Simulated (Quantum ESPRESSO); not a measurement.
**Bands by layer and vacuum level of monolayer T-MgBr2, strain +1 %**

Wanted: the bands by layer, the work function or ionisation potential, and valence spectra of monolayer T-MgBr2, strain +1 %.

Calculated with Quantum ESPRESSO 7.5; DFT, PBEsol, plane waves, ultrasoft GBRV pseudopotentials, scalar-relativistic.

**1. Starting point**

The cell holds 3 atoms: 2 Br and 1 Mg. Cell: a = 3.848 Å, b = 3.848 Å, c = 18.130 Å, α = 90.0°, β = 90.0°, γ = 120.0°. It derives from MgBr2. How the cell was made: sheets cut from a layered crystal; 1 sheet; biaxial strain (%): 1. Regions: L1, 1 atom (1 Br); L2, 1 atom (1 Mg); L3, 1 atom (1 Br). Vacuum lies along c.

**2. Relaxation**

Levels and vacuum steps follow bond lengths, so the atoms are relaxed first. A dispersion term is on.

The input, relax.in:

```
&control
  calculation = 'relax'
  prefix = 'pes'
  outdir = './tmp'
  pseudo_dir = './pp'
  tprnfor = .true.
  nstep = 45
  forc_conv_thr = 0.00117
/
&system
  ibrav = 0
  nat = 3
  ntyp = 2
  ecutwfc = 40.0
  ecutrho = 200.0
  occupations = 'smearing'
  nbnd = 20
  smearing = 'fd'
  degauss = 0.00147
  vdw_corr = 'dft-d3'
  dftd3_version = 4
/
&electrons
  conv_thr = 1.8e-08
  mixing_beta = 0.3
  electron_maxstep = 120
  mixing_mode = 'local-TF'
/
&ions
/
ATOMIC_SPECIES
Br 79.9040 br_pbesol_v1.4.uspp.F.UPF
Mg 24.3050 mg_pbesol_v1.4.uspp.F.UPF
CELL_PARAMETERS angstrom
 3.848100000 0.000000000 0.000000000
 -1.924050000 3.332552356 0.000000000
 0.000000000 0.000000000 18.130000000
ATOMIC_POSITIONS crystal
Br 0.333333333 0.666666667 0.586321015
Mg 0.000000000 0.000000000 0.500000000
Br 0.666666667 0.333333333 0.413678985
K_POINTS automatic
6 6 1 0 0 0
```

Launch:

```sh
OMP_NUM_THREADS=1 mpirun -n 4 pw.x -nk 4 -in relax.in > relax.out
```

Log:

```text
Program PWSCF v.7.5 starts

     This program is part of the open-source Quantum ESPRESSO suite
     for quantum simulation of materials; please cite
         "P. Giannozzi et al., J. Phys.:Condens. Matter 21 395502 (2009);
         "P. Giannozzi et al., J. Phys.:Condens. Matter 29 465901 (2017);
         "P. Giannozzi et al., J. Chem. Phys. 152 154105 (2020);
          URL
     in publications or presentations arising from this work. More details at

     Parallel version (MPI & OpenMP), running on       4 processor cores
     Number of MPI processes:                 4
     Threads/MPI process:                     1

     MPI processes distributed on     1 nodes
     116810 MiB available memory on the printing compute node when the environment starts

     Current dimensions of program PWSCF are:
     Max number of different atomic species (ntypx) = 10
     Max number of k-points (npk) =  40000
     Max angular momentum in pseudopotentials (lmaxx) =  4
     Message from routine setup:
     using ibrav=0 with symmetry is DISCOURAGED, use correct ibrav instead

     K-points division:     npool     =       4
     Subspace diagonalization in iterative solution of the eigenvalue problem:
     a serial algorithm will be used

     G-vector sticks info
     --------------------
     sticks:   dense  smooth     PW     G-vecs:    dense   smooth      PW
     Sum         733     583    163                74987    53699    8601

     Using Slab Decomposition

     bravais-lattice index     =            0
     lattice parameter (alat)  =       7.2719  a.u.
     unit-cell volume          =    1568.9812 (a.u.)^3
     number of atoms/cell      =            3
     number of atomic types    =            2
     number of electrons       =        24.00
     number of Kohn-Sham states=           20
     kinetic-energy cutoff     =      40.0000  Ry
     charge density cutoff     =     200.0000  Ry
     scf convergence threshold =      1.8E-08
     mixing beta               =       0.3000
     number of iterations used =            8  local-TF  mixing
     energy convergence thresh.=      1.0E-04
     force convergence thresh. =      1.2E-03
     Exchange-correlation= SLA  PW   PSX  PSC
                           (   1   4  10   8   0   0   0)
     nstep                     =           45

     celldm(1)=   7.271855  celldm(2)=   0.000000  celldm(3)=   0.000000
     celldm(4)=   0.000000  celldm(5)=   0.000000  celldm(6)=   0.000000

     crystal axes: (cart. coord. in units of alat)
               a(1) = (   1.000000   0.000000   0.000000 )
               a(2) = (  -0.500000   0.866025   0.000000 )
               a(3) = (   0.000000   0.000000   4.711416 )

     reciprocal axes: (cart. coord. in units 2 pi/alat)
               b(1) = (  1.000000  0.577350 -0.000000 )
               b(2) = (  0.000000  1.154701  0.000000 )
               b(3) = (  0.000000 -0.000000  0.212250 )

     PseudoPot. # 1 for Br read from file:
     ./pp/br_pbesol_v1.4.uspp.F.UPF
     Pseudo is Ultrasoft + core correction, Zval =  7.0
     Generated by new atomic code, or converted to UPF format
     Using radial grid of  879 points,  6 beta functions with:
                l(1) =   0
                l(2) =   0
                l(3) =   1
                l(4) =   1
                l(5) =   2
                l(6) =   2
     Q(r) pseudized with  8 coefficients,  rinner =    1.200   1.200   1.200
                                                       1.200   1.200

     PseudoPot. # 2 for Mg read from file:
     ./pp/mg_pbesol_v1.4.uspp.F.UPF
     Pseudo is Ultrasoft, Zval = 10.0
     Generated by new atomic code, or converted to UPF format
     Using radial grid of  821 points,  7 beta functions with:
                l(1) =   0
                l(2) =   0
                l(3) =   0
                l(4) =   1
                l(5) =   1
                l(6) =   2
                l(7) =   2
     Q(r) pseudized with  8 coefficients,  rinner =    1.200   1.200   1.200
                                                       1.200   1.200

     atomic species   valence    mass     pseudopotential
     Br                7.00    79.90400     Br( 1.00)
     Mg               10.00    24.30500     Mg( 1.00)

     12 Sym. Ops., with inversion, found

   Cartesian axes

     site n.     atom                  positions (alat units)
         1        Br     tau(   1) = (  -0.0000000   0.5773503   2.7624022  )
         2        Mg     tau(   2) = (   0.0000000   0.0000000   2.3557080  )
         3        Br     tau(   3) = (   0.5000000   0.2886751   1.9490138  )

     --------------------------------------------
     DFT-D3 Dispersion Correction (3-body terms):
     --------------------------------------------
       Reference C6 values for interpolation:

         atom   Coordination number   C6
         Mg         0.000          1366.75
         Mg         0.963           902.54
         Mg         1.950           351.12
         Br         0.000           334.26
         Br         0.997           338.48

       Values used:

         atom   Coordination number  R0_AB[au]  C6      C8
         Br         3.154            3.181    338.47  21401.43
         Mg         6.320            3.292    351.12  31436.69
         Br         3.154            3.181    338.47  21401.43

         Molecular C6 ( Ry / a.u.^6 ) =      3020.53

     number of k points=     7  Fermi-Dirac smearing, width (Ry)=  0.0015
                       cart. coord. in units 2pi/alat
        k(    1) = (   0.0000000   0.0000000   0.0000000), wk =   0.0555556
        k(    2) = (   0.0000000   0.1924501   0.0000000), wk =   0.3333333
        k(    3) = (   0.0000000   0.3849002   0.0000000), wk =   0.3333333
        k(    4) = (   0.0000000  -0.5773503   0.0000000), wk =   0.1666667
        k(    5) = (   0.1666667   0.2886751   0.0000000), wk =   0.3333333
        k(    6) = (   0.1666667   0.4811252   0.0000000), wk =   0.6666667
        k(    7) = (   0.3333333   0.5773503   0.0000000), wk =   0.1111111

     Dense  grid:    74987 G-vectors     FFT dimensions: (  36,  36, 160)

     Smooth grid:    53699 G-vectors     FFT dimensions: (  30,  30, 144)

     Estimated max dynamical RAM per process >     122.70 MB

     Estimated total dynamical RAM >     435.87 MB

     Initial potential from superposition of free atoms

     starting charge      23.6997, renormalised to      24.0000

     negative rho (up, down):  4.413E-04 0.000E+00
     Starting wfcs are   13 randomized atomic wfcs +    7 random wfcs

     total cpu time spent up to now is        2.6 secs

[...]
The total energy is F=E-TS. E is the sum of the following terms:
     one-electron contribution =    -633.12779000 Ry
     hartree contribution      =     314.64172312 Ry
     xc contribution           =     -56.05870626 Ry
     ewald contribution        =     168.07244959 Ry
     DFT-D3 Dispersion         =      -0.03218495 Ry

     convergence has been achieved in  11 iterations

[...]
Forces acting on atoms (cartesian axes, Ry/au):

     atom    1 type  1   force =    -0.00000000    0.00000000    0.00017670
     atom    2 type  2   force =     0.00000000    0.00000000    0.00000000
     atom    3 type  1   force =     0.00000000   -0.00000000   -0.00017670

     Total force =     0.000250     Total SCF correction =     0.000020
     Energy error            =      2.3E-04 Ry
     Gradient error          =      1.8E-04 Ry/Bohr

     number of scf cycles    =   6
     number of bfgs steps    =   5

     energy             old  =    -206.5042809451 Ry
     energy             new  =    -206.5045084982 Ry

     CASE: energy            _new < energy            _old

     new trust radius        =       0.0014892000 bohr
     new conv_thr            =       0.0000000002 Ry

ATOMIC_POSITIONS (crystal)
Br               0.3333333330        0.6666666670        0.5819582981
Mg               0.0000000000        0.0000000000        0.5000000000
Br               0.6666666670        0.3333333330        0.4180417019

     XML data file
     NEW-OLD atomic charge density approx. for the potential

[...]
total cpu time spent up to now is       88.5 secs

     per-process dynamical memory:    66.7 Mb

     Self-consistent Calculation

     iteration #  1     ecut=    40.00 Ry     beta= 0.30
     Davidson diagonalization with overlap
     ethr =  1.00E-06,  avg # of iterations =  2.0

     Threshold (ethr) on eigenvalues was too large:
     Diagonalizing with lowered threshold

     Davidson diagonalization with overlap
     ethr =  1.76E-08,  avg # of iterations =  5.0

     negative rho (up, down):  7.811E-05 0.000E+00

     total cpu time spent up to now is       90.6 secs

     total energy              =    -206.50450871 Ry
     estimated scf accuracy    <       0.00000009 Ry

     iteration #  2     ecut=    40.00 Ry     beta= 0.30
     Davidson diagonalization with overlap
     ethr =  3.58E-10,  avg # of iterations =  5.3

     negative rho (up, down):  7.915E-05 0.000E+00

     total cpu time spent up to now is       91.9 secs

     total energy              =    -206.50450876 Ry
     estimated scf accuracy    <       0.00000007 Ry

     iteration #  3     ecut=    40.00 Ry     beta= 0.30
     Davidson diagonalization with overlap
     ethr =  2.84E-10,  avg # of iterations =  1.7

     negative rho (up, down):  7.940E-05 0.000E+00

     total cpu time spent up to now is       93.2 secs

     total energy              =    -206.50450877 Ry
     estimated scf accuracy    <          4.0E-09 Ry

     iteration #  4     ecut=    40.00 Ry     beta= 0.30
     Davidson diagonalization with overlap
     ethr =  1.67E-11,  avg # of iterations =  4.9

     negative rho (up, down):  7.948E-05 0.000E+00

     total cpu time spent up to now is       94.7 secs

     total energy              =    -206.50450877 Ry
     estimated scf accuracy    <          1.8E-09 Ry

     iteration #  5     ecut=    40.00 Ry     beta= 0.30
     Davidson diagonalization with overlap
     ethr =  7.52E-12,  avg # of iterations =  1.7

     negative rho (up, down):  7.973E-05 0.000E+00

     total cpu time spent up to now is       96.2 secs

     total energy              =    -206.50450878 Ry
     estimated scf accuracy    <          1.3E-09 Ry

     iteration #  6     ecut=    40.00 Ry     beta= 0.30
     Davidson diagonalization with overlap
     ethr =  5.53E-12,  avg # of iterations =  1.1

     negative rho (up, down):  7.915E-05 0.000E+00

     total cpu time spent up to now is       97.6 secs

     total energy              =    -206.50450878 Ry
     estimated scf accuracy    <          2.1E-10 Ry

     iteration #  7     ecut=    40.00 Ry     beta= 0.30
     Davidson diagonalization with overlap
     ethr =  8.81E-13,  avg # of iterations =  4.6

     negative rho (up, down):  7.797E-05 0.000E+00

     total cpu time spent up to now is       98.7 secs

     End of self-consistent calculation

          k = 0.0000 0.0000 0.0000 (  6747 PWs)   bands (ev):

[...]
4.0993   4.8152   4.8152   5.1727

          k = 0.0000 0.1925 0.0000 (  6707 PWs)   bands (ev):

[...]
3.9789   4.7251   5.0075   5.2884

          k = 0.0000 0.3849 0.0000 (  6685 PWs)   bands (ev):

[...]
4.6666   5.2507   5.5490   5.6383

          k = 0.0000-0.5774 0.0000 (  6708 PWs)   bands (ev):

   -77.8273 -44.7853 -44.7847 -44.7824 -17.0567 -16.9098  -7.3981  -6.8117
    -5.1952  -5.1781  -4.5913  -4.4604   1.3889   2.7092   3.3031   4.6771
     5.5852   5.9678   6.1259   6.4314

          k = 0.1667 0.2887 0.0000 (  6707 PWs)   bands (ev):

   -77.8274 -44.7855 -44.7834 -44.7823 -17.3236 -16.9568  -6.7996  -6.0529
    -5.5718  -4.7836  -4.6323  -4.3034   2.4192   3.3322   3.4033   4.1529
     4.3673   4.8115   5.0799   5.4480

          k = 0.1667 0.4811 0.0000 (  6698 PWs)   bands (ev):

   -77.8273 -44.7853 -44.7843 -44.7828 -17.0695 -16.8985  -7.1518  -6.6010
    -5.7606  -5.2593  -4.7842  -4.4430   2.1278   3.4692   3.9342   4.5067
     5.2401   5.4493   6.0748   6.2089

          k = 0.3333 0.5774 0.0000 (  6693 PWs)   bands (ev):

   -77.8273 -44.7853 -44.7838 -44.7838 -16.9303 -16.9303  -6.9578  -6.4181
    -6.4181  -5.7546  -4.6368  -4.6368   2.4150   4.1664   4.1664   5.3960
     5.9005   5.9005   5.9656   6.4856

     the Fermi energy is    -1.2562 ev

!    total energy              =    -206.50450877 Ry
     estimated scf accuracy    <          4.1E-11 Ry
     smearing contrib. (-TS)   =       0.00000000 Ry
     internal energy E=F+TS    =    -206.50450877 Ry

     The total energy is F=E-TS. E is the sum of the following terms:
     one-electron contribution =    -632.99640545 Ry
     hartree contribution      =     314.57564854 Ry
     xc contribution           =     -56.05819932 Ry
     ewald contribution        =     168.00662829 Ry
     DFT-D3 Dispersion         =      -0.03218083 Ry

     convergence has been achieved in   7 iterations

     negative rho (up, down):  7.797E-05 0.000E+00

     Forces acting on atoms (cartesian axes, Ry/au):

     atom    1 type  1   force =     0.00000000    0.00000000    0.00000024
     atom    2 type  2   force =     0.00000000    0.00000000    0.00000000
     atom    3 type  1   force =     0.00000000    0.00000000   -0.00000024

     Total force =     0.000000     Total SCF correction =     0.000002
     SCF correction compared to forces is large: reduce conv_thr to get better values
     Energy error            =      2.8E-07 Ry
     Gradient error          =      2.4E-07 Ry/Bohr

     bfgs converged in   7 scf cycles and   6 bfgs steps
     (criteria: energy <  1.0E-04 Ry, force <  1.2E-03 Ry/Bohr)

     End of BFGS Geometry Optimization

     Final energy             =    -206.5045087747 Ry

     File ./tmp/pes.bfgs deleted, as requested
Begin final coordinates

ATOMIC_POSITIONS (crystal)
Br               0.3333333330        0.6666666670        0.5819582981
Mg               0.0000000000        0.0000000000        0.5000000000
Br               0.6666666670        0.3333333330        0.4180417019
End final coordinates

     XML data file, charge density, pseudopotentials, collected wavefunctions

     Called by init_run:

     Called by electrons:

     Called by c_bands:

     Called by *egterg:

     Called by h_psi:
                                        0.00s GPU  (     726 calls)

     General routines

     Parallel routines

=------------------------------------------------------------------------------=
   JOB DONE.
=------------------------------------------------------------------------------=
```

It took 1.7 min on 4 MPI ranks of Intel Xeon at 2.70GHz, shared host; 6.6 min of CPU time.

Step by step:

| step | energy less that of the first step (eV) | largest force (eV/Å) |
| --- | --- | --- |
| 1 | 0.0000 | 0.4367 |
| 2 | -0.0074 | 0.3903 |
| 3 | -0.0146 | 0.3381 |
| 4 | -0.0235 | 0.2574 |
| 5 | -0.0322 | 0.1334 |
| 6 | -0.0353 | 0.0045 |
| 7 | -0.0353 | 0.0000 |

The atoms that moved most (Å):

| atom | dx | dy | dz | length |
| --- | --- | --- | --- | --- |
| Br3 | 0.000 | 0.000 | 0.079 | 0.079 |
| Br1 | 0.000 | 0.000 | -0.079 | 0.079 |

The relaxed structure:

```xyz
3
Lattice="3.8481 0.0000 0.0000 -1.9240 3.3326 0.0000 0.0000 0.0000 18.1300" Properties=species:S:1:pos:R:3
Br    0.0000    2.2217   10.5509
Mg    0.0000    0.0000    9.0650
Br    1.9240    1.1109    7.5791
```

Numbers from this step:

```yaml
free_energy: -2809.6370 eV
fermi_energy: -1.256 eV
gap_on_the_k_mesh: 4.816 eV
```

First to last step the energy falls by 0.035 eV; the largest move, 0.08 Å, is that of Br3 and 1 other atom alike.

(Continued in part 2 of 4.)

[Logs are printed without paths, hosts, clocks, repeated set-up lines and the standing remarks that a program may print on its own settings, such as how far it seeks lower states.]

[Hosts, paths, dates, database ids (printed as entryN), source tags and the programs' standing remarks are cut or masked in the printed files.]

[Maps of the electrostatic potential energy from the unnamed code leave out the sawtooth potential of an applied field or a dipole correction, so their vacuum need not be flat; work functions include it.]
